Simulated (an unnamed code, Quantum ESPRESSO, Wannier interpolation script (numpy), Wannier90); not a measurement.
# Spin Hall response of W, part 2 of 2

Aim: the intrinsic spin Hall conductivity of W and its change with filling.

Quantum ESPRESSO and Wannier90; PBE, plane waves, spinors with spin–orbit coupling; Wannier interpolation.

So far. Step 2 (Self-consistent run): The run, held to time reversal, converged; its Fermi energy lies at 22.66 eV on this program's zero.

## 7. Check of the interpolation

Level of this step: PBE plane-wave DFT on spinors with spin-orbit coupling, PseudoDojo norm-conserving fully relativistic potentials; Wannier interpolation (Wannier90).

Before any sum the model is held against the path.

w.win

```
(the same file with)
geninterp = true
```

Command:

```bash
$ OMP_NUM_THREADS=1 postw90.x w > geninterp.out
```

Output:

```text
[excerpt: banners, tables of k-points and intermediate centres left out]
                                    SYSTEM
                                    ------
                              Lattice Vectors (Ang)
                    a_1    -1.582345   1.582345   1.582345
                    a_2     1.582345  -1.582345   1.582345
                    a_3     1.582345   1.582345  -1.582345
                   Unit Cell Volume:      15.84760  (Ang^3)
                        Reciprocal-Space Vectors (Ang^-1)
                    b_1     0.000000   1.985403   1.985403
                    b_2     1.985403   0.000000   1.985403
                    b_3     1.985403   1.985403   0.000000
 *----------------------------------------------------------------------------*
 |   Site       Fractional Coordinate          Cartesian Coordinate (Ang)     |
 +----------------------------------------------------------------------------+
 | w    1   0.00000   0.00000   0.00000   |    0.00000   0.00000   0.00000    |
 *----------------------------------------------------------------------------*
 *-------------------------------- POSTW90 -----------------------------------*
 |  Number of Wannier Functions               :                18             |
 |  Number of electrons per state             :                 1             |
 |  Scissor shift applied to conduction bands :             0.000             |
 |  Number of valence bands                   :       not defined             |
 |  Fermi energy (eV)                         :             0.000             |
 |  Output verbosity (1=low, 5=high)          :                 1             |
 |  Timing Level (1=low, 5=high)              :                 1             |
 |  Optimisation (0=memory, 3=speed)          :                 3             |
[... cut ...]
 |  Global interpolation k-points defined     :                 F             |
 *----------------------------------------------------------------------------*
 *----------------------------------------------------------------------------*
 *------------------------Generic Band Interpolation--------------------------*
 |  Compute Properties at given k-points      :                 T             |
 |  Calculate band gradients                  :                 F             |
 |  Write data into a single file             :                 T             |
 *----------------------------------------------------------------------------*
 *---------------------------------- K-MESH ----------------------------------*
 +----------------------------------------------------------------------------+
 |                    Distance to Nearest-Neighbour Shells                    |
 |                    ------------------------------------                    |
 |          Shell             Distance (Ang^-1)          Multiplicity         |
 |          -----             -----------------          ------------         |
 +----------------------------------------------------------------------------+
 | The b-vectors are chosen automatically                                     |
 | The following shells are used:                       1                     |
 +----------------------------------------------------------------------------+
 |                        Shell   # Nearest-Neighbours                        |
 |                        -----   --------------------                        |
 |                          1              12                                 |
 +----------------------------------------------------------------------------+
 | Completeness relation is fully satisfied [Eq. (B1), PRB 56, 12847 (1997)]  |
 +----------------------------------------------------------------------------+
 |                  b_k Vectors (Ang^-1) and Weights (Ang^2)                  |
 |                  ----------------------------------------                  |
 |            No.         b_k(x)      b_k(y)      b_k(z)        w_b           |
 |            ---        --------------------------------     --------        |
 +----------------------------------------------------------------------------+
 |                           b_k Directions (Ang^-1)                          |
 |                           -----------------------                          |
 |            No.           x           y           z                         |
 |            ---        --------------------------------                     |
 +----------------------------------------------------------------------------+
 Reading restart information from file w.chk :
 written on   at 00:03:49 ... done
 *---------------------------------------------------------------------------*
 |                      Generic Band Interpolation routines                  |
 *---------------------------------------------------------------------------*
 |                                All done.                                  |
 *---------------------------------------------------------------------------*
 All done: postw90 exiting
```

Wannier model against the run's bands. The electronic bands at the labelled points (eV, zero at the Fermi level; # counts the bands kept):

| point | #3 | #4 | #5 | #6 | #7 | #8 | #9 | #10 |
| --- | --- | --- | --- | --- | --- | --- | --- | --- |
| Γ | -1.52 | -1.52 | -1.52 | -1.52 | -1.01 | -1.01 | 2.23 | 2.23 |
| halfway | -2.97 | -2.97 | -0.91 | -0.91 | -0.39 | -0.39 | 1.32 | 1.32 |
| H | -5.94 | -5.94 | 4.86 | 4.86 | 4.86 | 4.86 | 5.59 | 5.59 |
| halfway | -3.81 | -3.81 | -0.87 | -0.87 | 0.19 | 0.19 | 5.59 | 5.59 |
| N | -3.68 | -3.68 | 0.47 | 0.47 | 2.05 | 2.05 | 3.18 | 3.18 |
| halfway | -2.66 | -2.66 | -2.05 | -2.05 | 1.42 | 1.42 | 1.60 | 1.60 |
| Γ | -1.52 | -1.52 | -1.52 | -1.52 | -1.01 | -1.01 | 2.23 | 2.23 |
| halfway | -3.12 | -3.12 | -3.01 | -3.01 | 2.04 | 2.04 | 2.41 | 2.41 |
| P | -2.93 | -2.93 | -2.93 | -2.93 | 3.29 | 3.29 | 3.29 | 3.29 |
| halfway | -3.51 | -3.51 | -3.48 | -3.48 | 2.52 | 2.52 | 2.94 | 2.94 |
| H | -5.94 | -5.94 | 4.86 | 4.86 | 4.86 | 4.86 | 5.59 | 5.59 |

The same for DFT:

| point | #3 | #4 | #5 | #6 | #7 | #8 | #9 | #10 |
| --- | --- | --- | --- | --- | --- | --- | --- | --- |
| Γ | -1.52 | -1.52 | -1.52 | -1.52 | -1.01 | -1.01 | 2.23 | 2.23 |
| H | -5.94 | -5.94 | 4.86 | 4.86 | 4.86 | 4.86 | 5.59 | 5.59 |
| N | -3.68 | -3.68 | 0.47 | 0.47 | 2.05 | 2.05 | 3.07 | 3.07 |
| Γ | -1.52 | -1.52 | -1.52 | -1.52 | -1.01 | -1.01 | 2.23 | 2.23 |
| P | -2.89 | -2.89 | -2.89 | -2.89 | 3.24 | 3.24 | 3.24 | 3.24 |
| H | -5.94 | -5.94 | 4.86 | 4.86 | 4.86 | 4.86 | 5.59 | 5.59 |

Numbers from this step:

- miss along the path near the Fermi energy, r.m.s.: 0.0158 eV
- miss along the path near the Fermi energy, largest: 0.0608 eV

## 8. Sums over the zone

The spin Berry curvature peaks sharply where spin–orbit coupling splits states near the Fermi energy, so the sum is repeated on finer meshes, and a temperature smooths the occupation step.

A script takes Wannier90's subspace and gauge as they are, with no iterations of its own, and reads the exact spin matrices. Pairs of states closer than 0.02 eV are damped in the spin and orbital sums (the key broadening serves the optics alone). Meshes are rounded to multiples of the Wannier mesh, and the results are averaged over the point group, which imposes its zeros and equalities. 

berry.in

```
seed = w
model = wannier90
reduce_mesh = true
fermi_energy = 22.66284
temperature = 100
threads = 4
electrons = 6
meshes = 42 42 42  96 96 96  138 138 138
outer_window = 12.73 64.8
frozen_window = 12.73 25.66
broadening = 0.1
```

Command:

```bash
$ python berry.py berry.in
```

Output:

```text
Wannier interpolation of Berry-phase quantities

 bands 38, functions 18, k-points 216 (6 6 6), neighbours 12
 states in the outer window: 30 to 36; frozen: 4 to 12
 subspace: Omega_I = 16.6948 A^2 [...]; least singular value of the projections 4.18e-02; [...]; share on the trial orbitals 0.9707
 total spread 28.5361 A^2
   n      centre (A)                     spread (A^2)
   1    0.0000    0.0000    0.0000     2.1018
   2    0.0000    0.0000    0.0000     2.1018
   3    0.0000    0.0000    0.0000     2.2661
   4    0.0000    0.0000    0.0000     2.2661
   5    0.0000    0.0000    0.0000     2.2662
   6    0.0000    0.0000    0.0000     2.2662
[...]
sums are averaged over 96 operations of the point group (48 with time reversal)
 Fermi level of the model for 6 electrons at 100 K: 22.5879 eV (-75 meV from the typed one)
 model ready after 4 s

 anomalous Hall conductivity at the Fermi level (S/cm)
   mesh            T = 0: yz          zx          xy    |  T: yz          zx          xy       seconds   points summed
   42   42   42          0.0         0.0         0.0  |         0.0         0.0         0.0       8.6     74088
   96   96   96          0.0         0.0         0.0  |         0.0         0.0         0.0       3.8     31320
  138  138  138          0.0         0.0         0.0  |         0.0         0.0         0.0       9.1     78624
 mesh 42 42 42: spin Hall z:xy x:yz y:zx    -807.9    -807.9    -807.9; orbital    4867.7    4867.7    4867.7; Nernst   0.000   0.000   0.000
 mesh 96 96 96: spin Hall z:xy x:yz y:zx    -812.0    -812.0    -812.0; orbital    4863.9    4863.9    4863.9; Nernst   0.000   0.000   0.000
 mesh 138 138 138: spin Hall z:xy x:yz y:zx    -809.5    -809.5    -809.5; orbital    4864.8    4864.8    4864.8; Nernst   0.000   0.000   0.000
 largest part removed by the averaging on the shifted mesh 42 42 42 (noise of model and mesh): ahc 0, shc 2, ohc 24

 at the Fermi level, T = 100 K: states below 6.000, density of states 0.365 /eV a cell
[...]
plasma energies xx yy zz (eV):    6.841    6.841    6.841
[...]
spin Hall conductivity ((hbar/e) S/cm); rows current, columns field
   x         0.0        0.0        0.0
             0.0        0.0     -809.5
             0.0      809.5        0.0
   y         0.0        0.0      809.5
             0.0        0.0        0.0
          -809.5        0.0        0.0
   z         0.0     -809.5        0.0
           809.5        0.0        0.0
             0.0        0.0        0.0
 orbital (atom-centred) Hall conductivity ((hbar/e) S/cm); rows current, columns field
   x         0.0        0.0        0.0
             0.0        0.0     4864.8
             0.0    -4864.8        0.0
   y         0.0        0.0    -4864.8
             0.0        0.0        0.0
          4864.8        0.0        0.0
   z         0.0     4864.8        0.0
         -4864.8        0.0        0.0
             0.0        0.0        0.0
[...]
done after 25 s
```

Run time: 25 s. Hardware: 4 threads; peak memory 0.33 GiB.

Counting electrons on the dense mesh moves the Fermi energy by -75 meV from the typed one; the mesh and smearing of the self-consistent run and the miss of the model all enter. All sums of the script use the moved value.

The model follows the run's bands within 1.5 eV of the Fermi energy to 16 meV r.m.s. and 61 meV at worst, inside the 50 and 400 meV that were set as limits.

On the meshes from coarse to fine the spin Hall component z:xy at 100 K reads -808, -812 and -810 (hbar/e) S/cm. The last step changes it by under 1 %, so at the Fermi energy the sum has settled for this model.

T = 100 K, mesh [138, 138, 138]. The spin Hall conductivity, z:xy = x:yz = y:zx by shift of the Fermi energy, zero at the neutral filling:

| shift of the Fermi energy (eV) | spin Hall conductivity, z:xy = x:yz = y:zx ((hbar/e) S/cm) |
| --- | --- |
| -1.50 | -568 |
| -1.40 | -729 |
| -1.35 | -776 |
| -1.25 | -871 |
| -1.20 | -911 |
| -1.10 | -979 |
| -1.00 | -1040 |
| -0.95 | -1069 |
| -0.85 | -1104 |
| -0.75 | -1087 |
| -0.70 | -1070 |
| -0.60 | -1032 |
| -0.55 | -1016 |
| -0.45 | -982 |
| -0.35 | -943 |
| -0.30 | -924 |
| -0.20 | -886 |
| -0.10 | -849 |
| -0.05 | -829 |
| 0.00 | -810 |
| 0.05 | -793 |
| 0.10 | -777 |
| 0.20 | -738 |
| 0.30 | -679 |
| 0.35 | -650 |
| 0.45 | -589 |
| 0.55 | -540 |
| 0.60 | -516 |
| 0.70 | -477 |
| 0.75 | -460 |
| 0.85 | -430 |
| 0.95 | -401 |
| 1.00 | -391 |
| 1.10 | -368 |
| 1.20 | -349 |
| 1.25 | -340 |
| 1.35 | -325 |
| 1.40 | -316 |
| 1.50 | -295 |

The orbital current is built from atom-centred L of all projected shells; its size, and at times its sign, hang on that choice and on the model.

T = 100 K, mesh [138, 138, 138]. The orbital Hall conductivity, z:xy = x:yz = y:zx by shift of the Fermi energy, zero at the neutral filling:

| shift of the Fermi energy (eV) | orbital Hall conductivity, z:xy = x:yz = y:zx ((hbar/e) S/cm) |
| --- | --- |
| -1.50 | 4636 |
| -1.35 | 4682 |
| -1.20 | 4713 |
| -1.05 | 4746 |
| -0.95 | 4767 |
| -0.80 | 4803 |
| -0.65 | 4838 |
| -0.50 | 4864 |
| -0.35 | 4876 |
| -0.20 | 4877 |
| -0.05 | 4870 |
| 0.00 | 4865 |
| 0.05 | 4859 |
| 0.20 | 4843 |
| 0.35 | 4830 |
| 0.50 | 4804 |
| 0.65 | 4756 |
| 0.80 | 4701 |
| 0.95 | 4639 |
| 1.05 | 4599 |
| 1.20 | 4535 |
| 1.35 | 4474 |
| 1.50 | 4417 |

Lorentzian half width 0.1 eV; sound only where both levels lie in the frozen window. Table of interband conductivity, Re xx = Re yy = Re zz by photon energy:

| photon energy (eV) | interband conductivity, Re xx = Re yy = Re zz (S/cm) |
| --- | --- |
| 0.0000 | 588 |
| 0.2500 | 835 |
| 0.5000 | 1519 |
| 0.7500 | 2593 |
| 1.0000 | 3942 |
| 1.2500 | 4071 |
| 1.5000 | 4661 |
| 1.7500 | 6079 |
| 2.0000 | 7055 |
| 2.2500 | 7610 |
| 2.5000 | 7809 |
| 2.7500 | 8118 |
| 3.0000 | 8726 |
| 3.2500 | 9447 |
| 3.5000 | 9770 |
| 3.7500 | 9811 |
| 4.0000 | 9890 |
| 4.2500 | 10366 |
| 4.5000 | 11185 |
| 4.7500 | 12442 |
| 5.0000 | 15253 |
| 5.2500 | 18999 |
| 5.5000 | 18004 |
| 5.7500 | 14041 |
| 6.0000 | 11003 |

## 9. Spin Hall conductivity by postw90

postw90 gives one component by its own formula, as a check of size and sign.

w.win

```
(the same file with)
berry = true
berry_task = shc
shc_method = qiao
berry_kmesh = 30 30 30
shc_alpha = 1
shc_beta = 2
shc_gamma = 3
kubo_adpt_smr = false
kubo_smr_fixed_en_width = 0.05
fermi_energy_min = 21.6628
fermi_energy_max = 23.6628
fermi_energy_step = 0.1
```

Command:

```bash
$ OMP_NUM_THREADS=1 mpirun -n 4 postw90.x w > shc.out
```

Output:

```text
[excerpt: banners, tables of k-points and intermediate centres left out]
                                    SYSTEM
                                    ------
                              Lattice Vectors (Ang)
                    a_1    -1.582345   1.582345   1.582345
                    a_2     1.582345  -1.582345   1.582345
                    a_3     1.582345   1.582345  -1.582345
                   Unit Cell Volume:      15.84760  (Ang^3)
                        Reciprocal-Space Vectors (Ang^-1)
                    b_1     0.000000   1.985403   1.985403
                    b_2     1.985403   0.000000   1.985403
                    b_3     1.985403   1.985403   0.000000
 *----------------------------------------------------------------------------*
 |   Site       Fractional Coordinate          Cartesian Coordinate (Ang)     |
 +----------------------------------------------------------------------------+
 | w    1   0.00000   0.00000   0.00000   |    0.00000   0.00000   0.00000    |
 *----------------------------------------------------------------------------*
 *-------------------------------- POSTW90 -----------------------------------*
 |  Number of Wannier Functions               :                18             |
 |  Number of electrons per state             :                 1             |
 |  Scissor shift applied to conduction bands :             0.000             |
 |  Number of valence bands                   :       not defined             |
 |  Fermi energy     :      21 steps from   21.663 to   23.663 eV             |
 |  Output verbosity (1=low, 5=high)          :                 1             |
 |  Timing Level (1=low, 5=high)              :                 1             |
 |  Optimisation (0=memory, 3=speed)          :                 3             |
[... cut ...]
 +----------------------------------------------------------------------------+
 | Completeness relation is fully satisfied [Eq. (B1), PRB 56, 12847 (1997)]  |
 +----------------------------------------------------------------------------+
 |                  b_k Vectors (Ang^-1) and Weights (Ang^2)                  |
 |                  ----------------------------------------                  |
 |            No.         b_k(x)      b_k(y)      b_k(z)        w_b           |
 |            ---        --------------------------------     --------        |
 +----------------------------------------------------------------------------+
 |                           b_k Directions (Ang^-1)                          |
 |                           -----------------------                          |
 |            No.           x           y           z                         |
 |            ---        --------------------------------                     |
 +----------------------------------------------------------------------------+
 Reading restart information from file w.chk :
 written on   at 00:03:49 ... done
 Reading overlaps from w.mmn in get_AA_R
 Reading spin matrices from w.spn in get_SS_R : Created
 Reading spin matrices from w.spn in get_SHC_R : Created
 Reading overlaps from w.mmn in get_SHC_R
 Properties calculated in module  b e r r y
   * Spin Hall Conductivity
     Qiao's SHC (Phys.Rev.B 98.214402)
     Fermi energy scan
 Calculation started
 Interpolation grid: 30 30 30
 Using fixed smearing
       fixed smearing width    0.050 eV
 Output data files related to Spin Hall conductivity:
   * w-shc-fermiscan.dat
 All done: postw90 exiting
```

T = 0 K, mesh [30, 30, 30]. The spin Hall conductivity, z:xy by shift of the Fermi energy, zero at the Fermi energy typed for the model:

| shift of the Fermi energy (eV) | spin Hall conductivity, z:xy ((hbar/e) S/cm) |
| --- | --- |
| -1.000 | -1067 |
| -0.900 | -1090 |
| -0.800 | -1027 |
| -0.700 | -1019 |
| -0.600 | -984 |
| -0.500 | -930 |
| -0.400 | -919 |
| -0.300 | -883 |
| -0.200 | -883 |
| -0.100 | -803 |
| 0.000 | -710 |
| 0.100 | -669 |
| 0.200 | -645 |
| 0.300 | -647 |
| 0.400 | -580 |
| 0.500 | -493 |
| 0.600 | -444 |
| 0.700 | -418 |
| 0.800 | -366 |
| 0.900 | -353 |
| 1.000 | -331 |

The scan is centred on the Fermi energy typed for the model. At zero temperature and on this coarse mesh it is a rough check: at zero shift it gives -710, and the dense sum at 100 K gave -810 for this component, at a Fermi energy moved by -75 meV. The two also damp close pairs of states differently (0.05 and 0.02 eV), which matters where spin–orbit splittings are that small.

## 10. By hand

The volume an atom is 15.85 Å³, and its cube root, d = 2.51 Å, serves as a length scale. One conductance quantum over that length gives (e²/h)/d = 3.874×10⁻⁵ S / 2.51×10⁻⁸ cm = 1543 S/cm. The computed -810 (ħ/e) × S/cm is -0.52 of that. For a sample with a resistivity of 50 μΩ cm (σ = 2×10⁴ S/cm, a value assumed for the example) the spin Hall angle, θ = (2e/ħ) σ_s/σ, would be 2 × -810/20000 = -8.1 %; authors who leave out the factor 2 quote half of that.

## 11. Summary of results

| Quantity | Value |
| --- | --- |
| spin Hall conductivity z:xy (spin:current,field) at 100 K | -810 (hbar/e) S/cm |
| orbital Hall conductivity z:xy at 100 K, atom-centred L of all projected shells | 4865 (hbar/e) S/cm |
| Wannier functions | 18, miss along the path 16 meV r.m.s. near the Fermi energy |

The spin Hall conductivity z:xy is -810 (hbar/e) S/cm, a sizeable value. Within ±1.0 eV this spin Hall component is largest in size, about -1104, with the Fermi energy shifted by -0.85 eV; away from zero shift the mesh wasn't checked. Along the transition series the intrinsic spin Hall conductivity tends to be negative up to about seven s and d electrons an atom and positive beyond, following the sign of L·S. This crystal has 6, and its sign follows the trend. Only the intrinsic part is computed; wherever there are carriers, scattering adds side-jump and skew parts of either sign.

[Logs and program files are shortened in this print: banners, set-up blocks, solver, clock and traceback lines can be left out without a mark of their own.]

[Logs are printed without paths, hosts, clocks, repeated set-up lines and the standing remarks that a program may print on its own settings, such as how far it seeks lower states.]

[Hosts, paths, dates, database ids (printed as entryN), source tags and the programs' standing remarks are cut or masked in the printed files.]

[Where a cell is said to come from a database of computed structures, the database is the Materials Project.]

[Lattice constants of own cells that a recipe calls measured were typed without a cited source.]

[This study's Quantum ESPRESSO runs used version 7.5.]
